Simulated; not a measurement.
**Si_Zn (+2) in a 54-atom cell of ZnS (F-43m)**

Aim: the structure, spin and electronic states of Si_Zn in ZnS (F-43m) with charge +2. The model is a cell of 54 host atoms with 1 Zn taken out and 1 Si put in.

Method: plane-wave PAW DFT, r2SCAN; relaxation and single points of a defect supercell at fixed charge in a uniform background.

## (1) Set-up

The cell holds 54 atoms: 26 Zn, 27 S and 1 Si. Cell: a = 11.435 Å, b = 11.435 Å, c = 11.435 Å, α = 60.0°, β = 60.0°, γ = 60.0°. It derives from ZnS (space group F-43m). Nearest the centre at fractional (0.667, 0.333, 0.667): Si47 at 0.00 Å, S22 at 2.33 Å, S40 at 2.33 Å, S24 at 2.33 Å, S28 at 2.33 Å, Zn11 at 3.81 Å, Zn51 at 3.81 Å, Zn43 at 3.81 Å. The cell carries charge +2.

As a file:

```xyz
54
Lattice="0.0000 8.0855 8.0855 8.0855 0.0000 8.0855 8.0855 8.0855 0.0000" Properties=species:S:1:pos:R:3 pbc="T T T"
Zn    0.0000    0.0000    0.0000
S     4.0427    4.0427    4.0427
Zn    2.6952    2.6952    0.0000
S     6.7379    6.7379    4.0427
Zn    5.3903    5.3903    0.0000
S     9.4331    9.4331    4.0427
Zn    2.6952    0.0000    2.6952
S     6.7379    4.0427    6.7379
Zn    5.3903    2.6952    2.6952
S     9.4331    6.7379    6.7379
Zn    8.0855    5.3903    2.6952
S    12.1282    9.4331    6.7379
Zn    5.3903    0.0000    5.3903
S     9.4331    4.0427    9.4331
Zn    8.0855    2.6952    5.3903
S    12.1282    6.7379    9.4331
Zn   10.7806    5.3903    5.3903
S    14.8234    9.4331    9.4331
Zn    0.0000    2.6952    2.6952
S     4.0427    6.7379    6.7379
Zn    2.6952    5.3903    2.6952
S     6.7379    9.4331    6.7379
Zn    5.3903    8.0855    2.6952
S     9.4331   12.1282    6.7379
Zn    2.6952    2.6952    5.3903
S     6.7379    6.7379    9.4331
Zn    5.3903    5.3903    5.3903
S     9.4331    9.4331    9.4331
Zn    8.0855    8.0855    5.3903
S    12.1282   12.1282    9.4331
Zn    5.3903    2.6952    8.0855
S     9.4331    6.7379   12.1282
Zn    8.0855    5.3903    8.0855
S    12.1282    9.4331   12.1282
Zn   10.7806    8.0855    8.0855
S    14.8234   12.1282   12.1282
Zn    0.0000    5.3903    5.3903
S     4.0427    9.4331    9.4331
Zn    2.6952    8.0855    5.3903
S     6.7379   12.1282    9.4331
Zn    5.3903   10.7806    5.3903
S     9.4331   14.8234    9.4331
Zn    2.6952    5.3903    8.0855
S     6.7379    9.4331   12.1282
Zn    5.3903    8.0855    8.0855
S     9.4331   12.1282   12.1282
Si    8.0855   10.7806    8.0855
S    12.1282   14.8234   12.1282
Zn    5.3903    5.3903   10.7806
S     9.4331    9.4331   14.8234
Zn    8.0855    8.0855   10.7806
S    12.1282   12.1282   14.8234
Zn   10.7806   10.7806   10.7806
S    14.8234   14.8234   14.8234
```

Known beforehand: the electronic dielectric constant, 6.09, and the static one, 9.21, computed on the host (DFPT, PBEsol, on the r2SCAN cell), and a cell off the functional's own equilibrium shifts the ionic part.

The cell's shortest repeat is 11.4 Å.

## (2) Relaxation, r2SCAN

Each atom starts 0.05 Å or so off its site in a random direction: a symmetric start keeps its symmetry, and would miss off-centre moves and Jahn–Teller distortions. Forces are taken at one point at (¼, ¼, ¼). The cell holds 2 electrons fewer than the neutral one, with a uniform background that keeps it neutral on the whole.

qp2.relax/input.yaml reads:

```yaml
crystal:
  lattice:
    - [0.0, 2.69516123, 2.69516123]
    - [2.69516123, 0.0, 2.69516123]
    - [2.69516123, 2.69516123, 0.0]
  atoms:
    - { symbol: Zn, position: [0.0, 0.0, 0.0] }
    - { symbol: S, position: [0.75, 0.75, 0.75] }
  supercell: [3, 3, 3]
  defects: [{ substitution: { at: 46, symbol: Si } }]
total_charge: 2
basis:
  ecutwfc: 500
  xc_grid: 2
hamiltonian:
  xc: r2scan
  pseudopotentials: { kind: paw, paw: { folder: soft_1 } }
kpoints:
  mp_grid: { grid: [1, 1, 1], shift: [0.25, 0.25, 0.25] }
scf:
  occupations: { method: fixed }
  max_iter: 80
output:
  forces: true
  charged_corrections: { epsilon: 6.09, static_epsilon: 9.21 }
relax:
  f_tol: 0.02
  max_steps: 80
  random_displacement: { amplitude: 0.05, seed: 5901 }
checkpoint:
  write: "../qp2.relax.run"
  compress: false
  write_wavefunctions: true
  write_every: 100000
```

Started as:

```
$ dft run input.yaml --threads 4 --pin off --max-ram 15073MiB --backend cpu --events-out ev --progress --plain --runs-dir out
```

Numbers of over 12 decimals in the logs are rounded to 6 here.

The program printed:

```text
[... repeated set-up lines and file paths are left out, and long positions are rounded to six places ...]
Engine: dft, x86_64-unknown-linux-gnu
Pseudopotentials: kind: paw
Pseudopotential: Zn, paw, valence charge 12, recommended cutoff 500 eV (meta_gga), soft_1/Zn.paw
Pseudopotential: S, paw, valence charge 6, recommended cutoff 500 eV (meta_gga), soft_1/S.paw
Pseudopotential: Si, paw, valence charge 4, recommended cutoff 500 eV (meta_gga), soft_1/Si.paw
Functional definition: r2SCAN
  parameter k0 = 0.174
  parameter k1 = 0.065
  parameter a1 = 4.9479
  exchange = r2scan_x(k0 = k0, k1 = k1, a1 = a1)
  correlation = r2scan_c
Crystal: 54 atoms, lattice volume = 1057.178 Å³
Basis set: ecut = 500 eV, 26813 PW (Γ), exchange–correlation on 180×180×180 points (8 copies of the dense FFT grid, shifted against one another)
Bands: 292, of which v1, the nominal top of the filled ones, is band 238 counted from 1 (237 counted from 0)
Symmetry: 1 space group operations
k-points: 1
Non-local potential: Zn, projectors of the file, l = 0: 2, l = 1: 2, l = 2: 3, l = 3: 1
Non-local potential: S, projectors of the file, l = 0: 2, l = 1: 2, l = 2: 1
Non-local potential: Si, projectors of the file, l = 0: 2, l = 1: 2, l = 2: 1
PAW form: soft (Blöchl's): semilocal exchange-correlation on the pseudo side does not see the compensation charge
PAW frozen core: Zn, regenerated for the run's functional (the file was generated under x = pbe(κ = 0.804, μ = 0.219515), c = pbe(β = 0.066725))
PAW frozen core: S, regenerated for the run's functional (the file was generated under x = pbe(κ = 0.804, μ = 0.219515), c = pbe(β = 0.066725))
PAW frozen core: Si, regenerated for the run's functional (the file was generated under x = pbe(κ = 0.804, μ = 0.219515), c = pbe(β = 0.066725))
PAW one-centre angular grid: Zn, 590 points (default); XC on 160 Gauss nodes
PAW one-centre angular grid: S, 302 points (default); XC on 160 Gauss nodes
PAW one-centre angular grid: Si, 302 points (default); XC on 160 Gauss nodes
Initial density: superposition of atomic densities (chi_scale 0.1, normalization cell, long waves kept (reshape's long-wave potential 0.12 eV rms))
Initial wavefunctions: pseudopotential atomic-orbital guess
Functional: x = r2scan, c = r2scan; τ floored in thin density (d = 2e-4 eV/Å³)
SCF iter   1: F=—  HF=-111632.262601 eV  |F-HF|=—  |Δ(HF+E_count)|=         —  Δρ=7.10e-2  dr2=3.54e1  dr2_τ=4.01e-1  ethr=3.10e-3  ⟨swp⟩=5.0  Hψ=1068  notcnv=0  defer=49
preconditioner: auto → Resta (q_TF=auto, 2.389 Å⁻¹)  ε∞=5.2  [insulator: Δε(μ)=3.067 eV  Ē_g=12.163 eV  n_scr=258 (ndim 8)  ℏωp=24.9 eV  f_vac=0.000  ε∞_Penn≈5.2]
SCF iter   2: F=—  HF=-111625.260888 eV  |F-HF|=—  |Δ(HF+E_count)|=    7.00e0  Δρ=1.95e-2  dr2=5.23e0  dr2_τ=7.14e-2  ethr=3.10e-3  ⟨swp⟩=3.0  Hψ=538  notcnv=0  defer=49
SCF iter   3: F=—  HF=-111624.716807 eV  |F-HF|=—  |Δ(HF+E_count)|=   5.44e-1  Δρ=1.46e-2  dr2=2.08e0  dr2_τ=1.80e-2  ethr=1.10e-3  ⟨swp⟩=3.0  Hψ=534  notcnv=0  defer=52
SCF iter   4: F=—  HF=-111624.571394 eV  |F-HF|=—  |Δ(HF+E_count)|=   1.45e-1  Δρ=5.69e-3  dr2=2.44e-1  dr2_τ=2.30e-3  ethr=4.36e-4  ⟨swp⟩=3.0  Hψ=460  notcnv=0  defer=52
SCF iter   5: F=—  HF=-111624.616764 eV  |F-HF|=—  |Δ(HF+E_count)|=   4.54e-2  Δρ=1.84e-3  dr2=2.23e-2  dr2_τ=4.50e-4  ethr=5.13e-5  ⟨swp⟩=3.0  Hψ=559  notcnv=0  defer=52
SCF iter   6: F=—  HF=-111624.616250 eV  |F-HF|=—  |Δ(HF+E_count)|=   5.15e-4  Δρ=7.85e-4  dr2=4.18e-3  dr2_τ=3.71e-5  ethr=4.69e-6  ⟨swp⟩=2.0  Hψ=455  notcnv=0  defer=52
SCF iter   7: F=—  HF=-111624.617427 eV  |F-HF|=—  |Δ(HF+E_count)|=   1.18e-3  Δρ=4.46e-4  dr2=1.35e-3  dr2_τ=1.56e-5  ethr=8.78e-7  ⟨swp⟩=2.0  Hψ=456  notcnv=0  defer=52
SCF iter   8: F=—  HF=-111624.617128 eV  |F-HF|=—  |Δ(HF+E_count)|=   2.99e-4  Δρ=7.44e-5  dr2=4.39e-5  dr2_τ=6.77e-7  ethr=2.83e-7  ⟨swp⟩=2.0  Hψ=455  notcnv=0  defer=52
SCF iter   9: F=-111624.617167 eV  HF=-111624.617169 eV  |F-HF|=2.19e-6  |Δ(HF+E_count)|=   4.06e-5  Δρ=1.93e-5  dr2=3.80e-6  dr2_τ=1.17e-7  ethr=2.10e-9  ⟨swp⟩=5.0  Hψ=1198  notcnv=0
SCF 1 converged in 9 iterations: F = -111624.617167 eV  dr2 = 3.80e-6
  greatest PAW one-centre occupation: 0.984 electrons in one spin orbital (limit 2), on the Zn atom at site 34 (counted from 0), in its partial waves of l = 2
relax step   1: F+E_penalty+E_count = -111624.61716678 eV  Δ(F+E_penalty+E_count) = +0.000e0 eV  max|allowed force component| = 1.705e0 eV/Å  Δτ_max = 0.0000 Å  (9 SCF iters, dr2 threshold 1.00e-5 eV, accepted)
[... the SCF cycles and remarks between the steps are left out from here to the last step ...]
relax step   2: F+E_penalty+E_count = -111625.79802640 eV  Δ(F+E_penalty+E_count) = -1.181e0 eV  max|allowed force component| = 9.453e-1 eV/Å  Δτ_max = 0.1069 Å  (6 SCF iters, dr2 threshold 1.00e-4 eV, accepted)
relax step   3: F+E_penalty+E_count = -111626.21069946 eV  Δ(F+E_penalty+E_count) = -4.127e-1 eV  max|allowed force component| = 1.554e-1 eV/Å  Δτ_max = 0.1335 Å  (7 SCF iters, dr2 threshold 5.59e-5 eV, accepted)
relax step   4: F+E_penalty+E_count = -111626.23882421 eV  Δ(F+E_penalty+E_count) = -2.812e-2 eV  max|allowed force component| = 1.206e-1 eV/Å  Δτ_max = 0.0516 Å  (8 SCF iters, dr2 threshold 1.51e-6 eV, accepted)
relax step   5: F+E_penalty+E_count = -111626.25128748 eV  Δ(F+E_penalty+E_count) = -1.246e-2 eV  max|allowed force component| = 8.500e-3 eV/Å  Δτ_max = 0.0184 Å  (7 SCF iters, dr2 threshold 9.09e-7 eV, accepted)
iter 1 solved again at ethr=4.08e-11 eV; its pass at ethr=3.10e-3 eV (dr2=1.94e-7 eV) is discarded
SCF iter   1: F=—  HF=-111626.251288 eV  |F-HF|=—  |Δ(HF+E_count)|=         —  Δρ=4.59e-6  dr2=1.94e-7  dr2_τ=6.69e-9  ethr=4.08e-11  ⟨swp⟩=1.0  Hψ=739  notcnv=0  defer=49
SCF iter   2: F=-111626.251288 eV  HF=-111626.251288 eV  |F-HF|=6.80e-9  |Δ(HF+E_count)|=   1.02e-8  Δρ=2.22e-6  dr2=6.40e-8  dr2_τ=8.41e-10  ethr=2.10e-11  ⟨swp⟩=3.0  Hψ=988  notcnv=0
SCF 6 converged in 2 iterations: F = -111626.251288 eV  dr2 = 6.40e-8
relax step   6: F+E_penalty+E_count = -111626.25128758 eV  Δ(F+E_penalty+E_count) = -9.703e-8 eV  max|allowed force component| = 8.491e-3 eV/Å  Δτ_max = 0.0000 Å  (2 SCF iters, accepted)
NSCF: frozen V_eff on 1 k-points
the band table was solved once a step of the walk had ended and its energy, with any forces and stress, was formed, with the checks that follow a solve (1335 applications of the Hamiltonian). They found nothing against the state; [...]
iter 1 solved again at ethr=1.34e-11 eV; its pass at ethr=3.10e-3 eV (dr2=6.39e-8 eV) is discarded
SCF iter   1: F=—  HF=-111626.251288 eV  |F-HF|=—  |Δ(HF+E_count)|=         —  Δρ=2.22e-6  dr2=6.40e-8  dr2_τ=8.42e-10  ethr=1.34e-11  ⟨swp⟩=1.0  Hψ=811  notcnv=0
SCF iter   2: F=-111626.251288 eV  HF=-111626.251288 eV  |F-HF|=2.05e-9  |Δ(HF+E_count)|=   4.55e-9  Δρ=1.29e-6  dr2=2.98e-8  dr2_τ=2.63e-10  ethr=1.34e-11  ⟨swp⟩=4.0  Hψ=773  notcnv=0
SCF 7 converged in 2 iterations: F = -111626.251288 eV  dr2 = 2.98e-8
NSCF: frozen V_eff on 1 k-points
the band table was solved once a step of the walk had ended and its energy, with any forces and stress, was formed, with the checks that follow a solve (914 applications of the Hamiltonian). They found nothing against the state; [...]
SCF converged after 2 iterations
Free energy (F): -111626.251288 eV
Harris-Foulkes:  -111626.251288 eV  (|F-HF|=2.05e-9)
Internal energy: -111626.251288 eV  (E = F + TS)
E sigma→0 (E₀):  -111626.251288 eV
Fermi energy:    5.533431 eV
--- Per-component energies (eV) ---
  E_band       = -42.451816
  E_kinetic    = 6677.952560
  E_local      = -59748.172241  (includes V_loc(G=0)·N_el)
  E_nonlocal   = 22427.656260
  E_hartree    = 22899.837469
  E_xc         = -4121.529478
  E_vxc        = -3766.892767  (∫ρ·V_xc dr)
  E_paw        = -67000.114402  (= ΣΔE_a)
  E_vpaw       = -11614.646400  (= ΣTr[D̂ρ^β])
  E_aug_tail   = 0.001871  (compensation charges beyond the density's cutoff)
  E_vtau       = 181.973950  (kinetic-family band-sum trace: ∫τ·v_τ [+ j·A + Jᵃ·Aᵃ] dr)
  E_ewald      = -32754.095154
  E_core_change = -7.788173  (= ΣΔE_core)
  E_smearing   = -0.000000  (= −TS)
  E_closure    = 0.000000  (closes the sum)
  E_deformation_potential = 23.862096  (in the stress; not in F)
  Σ components = -111626.251288   (vs F -111626.251288, Δ=0.00e0)
--- Forces (eV/Å), atoms counted from 1 ---
  atom   1  Zn     0.00184070     0.00039204     0.00170675
  atom   2  S      0.00200405     0.00144717     0.00102861
  [... 8 atoms left out ...]
  atom  11  Zn     0.00327139     0.00252159     0.00219506
  [... 10 atoms left out ...]
  atom  22  S     -0.00173329     0.00067202    -0.00504442
  [... 1 atom left out ...]
  atom  24  S     -0.00688153    -0.00717154    -0.00501239
  atom  25  Zn    -0.00163706     0.00031820     0.00366041
  [... 2 atoms left out ...]
  atom  28  S     -0.00148707    -0.00763954    -0.00204270
  [... 6 atoms left out ...]
  atom  35  Zn    -0.00174966     0.00374577    -0.00345650
  [... 4 atoms left out ...]
  atom  40  S     -0.00297352    -0.00617574    -0.00601274
  [... 2 atoms left out ...]
  atom  43  Zn     0.00387808     0.00419941     0.00432734
  [... 3 atoms left out ...]
  atom  47  Si    -0.00236626     0.00134233    -0.00279713
  [... 5 atoms left out ...]
  atom  53  Zn     0.00484673     0.00661563     0.00447422
  [... 1 atom left out ...]
  max |Σ_I F_I| component: 5.34e-4 eV/Å
--- Charged-cell corrections in eV (Makov–Payne, q = +2.000 e, ε = 9.210) ---
  F (periodic)     = -111626.251288  (uncorrected; the corrections below are reported, never added to it)
  E_corr1          = +0.886569  (monopole, q²α_M/2εL)
  F Makov-Payne    = -111625.364719  (F + E_corr1; no measured alignment; for a localised charge, not one spread in a band: unchecked)
  no potential alignment in this run, which stands beside a crystal: run the host's input off dft write-host-input, and read the two finished runs by dft place-levels (neither reads a slab, a wire or a sheet, whose cell leaves a vacuum)
--- Band table (eV) ---
  k-point 0: bands = ["-9.0134", "-7.9211", "-7.7627", "-7.7620", [... 284 left out ...] "12.7120", "12.8235", "12.8423", "12.8432"]
--- Relaxed structure (6 steps of the walk, 6 accepted, 0 SCFs on fresh bases) ---
  F+E_penalty+E_count = -111626.25128758 eV   max|allowed force component| = 8.491e-3 eV/Å
  atoms:
    - { symbol: Zn, position: [0.002144, -0.002248, 0.001253] }
    - { symbol: S, position: [0.250770, 0.249143, 0.249852] }
    [... 8 atoms left out ...]
    - { symbol: Zn, position: [0.000590, 0.336846, 0.670522] }
    [... 10 atoms left out ...]
    - { symbol: S, position: [0.590345, 0.255761, 0.589392] }
    [... 1 atom left out ...]
    - { symbol: S, position: [0.590205, 0.255602, 0.898721] }
    - { symbol: Zn, position: [0.323963, 0.337285, -8.779658007096458e-5] }
    [... 2 atoms left out ...]
    - { symbol: S, position: [0.590214, 0.565010, 0.589256] }
    [... 6 atoms left out ...]
    - { symbol: Zn, position: [0.323978, 0.666369, 0.670914] }
    [... 4 atoms left out ...]
    - { symbol: S, position: [0.899700, 0.255633, 0.589297] }
    [... 2 atoms left out ...]
    - { symbol: Zn, position: [0.671450, 0.336814, -0.000570] }
    [... 3 atoms left out ...]
    - { symbol: Si, position: [0.667552, 0.332915, 0.666582] }
    [... 5 atoms left out ...]
    - { symbol: Zn, position: [0.671408, 0.665771, 0.670398] }
    [... 1 atom left out ...]
```

The job ended after 2.9 min (4 threads of Intel Xeon Platinum 8259CL at 2.50GHz (Skylake/Cascade Lake), shared host; peak memory 2.9 GiB).

Step by step:

| step | energy less that of the first step (eV) | largest force component (eV/Å) |
| --- | --- | --- |
| 1 | 0.0000 | 1.7048 |
| 2 | -1.1809 | 0.9453 |
| 3 | -1.5935 | 0.1554 |
| 4 | -1.6217 | 0.1206 |
| 5 | -1.6341 | 0.0085 |
| 6 | -1.6341 | 0.0085 |

The atoms that moved most (Å, from the sites as typed, ahead of the random displacement, the mean shift of all atoms taken out):

| atom | dx | dy | dz | length |
| --- | --- | --- | --- | --- |
| S22 | 0.104 | 0.104 | 0.104 | 0.180 |
| S28 | -0.092 | 0.102 | -0.091 | 0.165 |
| S24 | -0.091 | -0.091 | 0.102 | 0.164 |
| S40 | 0.102 | -0.090 | -0.091 | 0.164 |
| Zn37 | -0.078 | 0.039 | -0.043 | 0.097 |
| Zn25 | 0.040 | -0.078 | -0.043 | 0.097 |
| Zn51 | -0.077 | -0.043 | 0.040 | 0.097 |
| Zn35 | 0.040 | -0.043 | -0.077 | 0.097 |

The largest force component ends at 0.0085 eV/Å, within the tolerance of 0.02 eV/Å. The energy fell by 1.63 eV, counted from the randomly displaced start.

Neighbours of Si47 at the end:

| atom | distance (Å) |
| --- | --- |
| S22 | 2.162 |
| S28 | 2.167 |
| S24 | 2.167 |
| S40 | 2.167 |
| Zn53 | 3.850 |
| Zn43 | 3.851 |
| Zn11 | 3.854 |
| Zn5 | 3.869 |
| Zn9 | 3.870 |
| Zn37 | 3.870 |
| Zn25 | 3.871 |
| Zn51 | 3.871 |
| Zn35 | 3.872 |
| Zn29 | 3.881 |
| Zn45 | 3.883 |
| Zn41 | 3.884 |

(Continued in part 2 of 2.)

[Logs are printed without paths, hosts, clocks, repeated set-up lines and the standing remarks that a program may print on its own settings, such as how far it seeks lower states.]

[Hosts, paths, dates, database ids (printed as entryN), source tags and the programs' standing remarks are cut or masked in the printed files.]

[A defect's name tells the site on which it was built; relaxed atoms can leave that site.]

[For some hosts the program warned that the k-mesh of the response run may be too coarse for force constants and the static dielectric constant; such warnings are not shown here.]
